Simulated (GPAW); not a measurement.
```xyz
14
Lattice="0.000 4.328 4.328 4.328 0.000 4.328 4.328 4.328 0.000" Properties=species:S:1:pos:R:3 pbc="T T T" subject="Near-edge structure at the O K edge of Ti2MnO4 (Fd-3m)" method="X-ray absorption from dipole matrix elements to empty bands, plane-wave PAW LDA+U (and 1 further level or step)" program="GPAW 26.7.0" settings_of_one_run="Hubbard u Mn: 5 eV, absorber element O, edge K, core hole XCH, cutoff 500 eV, 3×3×3 k-mesh, smearing width 0.1 eV, collinear spin, charge keyword -1 e, hole distance 6.121 Å, k mesh spectrum 4×4×4, empty bands 129, core width tabulated 0.1559 eV, starting moments on Mn, summing to 0 μB" cost="4 runs, 4.7 min in all on 4 MPI ranks of Intel Xeon 6975P-C (Granite Rapids), shared host (the runs of this entry)" notes="The unit cell’s mesh shows no gap over 0.35 eV. That is right for a metallic compound; for a small-gap or correlated insulator it would be the fault of the functional or of the assumed magnetic order, and the hole would be screened too well. The holes are only 6.1 Å apart, so the shape is probably not converged with cell size; no larger cell was run here. The mesh is coarse (0.31 Å⁻¹ between points), so small maxima may be mesh ripples. The structure is a computed Materials Project entry and may be a hypothetical form." absorber_and_edge="O K, atom 7 of the ground-state input (counted from 1)" surroundings="1 Mn at 2.04 Å and 3 Ti at 2.07 Å (distorted tetrahedral, site symmetry 3m)" highest_intensity_below_16_ev="2.8 eV above the zero, height 2.61" photon_energy_of_the_zero_spin_polarised_hole_raw="526.4 eV (LDA puts this hole about 4 eV below PBE, itself good to a few eV)"
Mn    4.328    4.328    4.328
Mn    6.492    6.492    6.492
Ti    3.246    1.082    3.246
Ti    1.082    1.082    1.082
Ti    3.246    3.246    1.082
Ti    1.082    3.246    3.246
O     5.312    7.672    5.312
O     3.148    3.148    3.148
O     5.312    5.312    7.672
O     5.508    5.508    3.148
O     5.508    3.148    5.508
O     7.672    5.312    5.312
O     7.672    7.672    7.672
O     3.148    5.508    5.508
```

[Logs are printed without paths, hosts, clocks, repeated set-up lines and the standing remarks that a program may print on its own settings, such as how far it seeks lower states.]

[Hosts, paths, dates, database ids (printed as entryN), source tags and the programs' standing remarks are cut or masked in the printed files.]

[Lists of maxima count a maximum above −3 eV only where it reaches 4 % of the highest in the window and stands out from its surroundings by 2 % of it (1.5 % where it reaches 55 %); shoulders and weaker maxima are passed over, and of the rest the first, up to two pre-edge ones and the few strongest are named.]
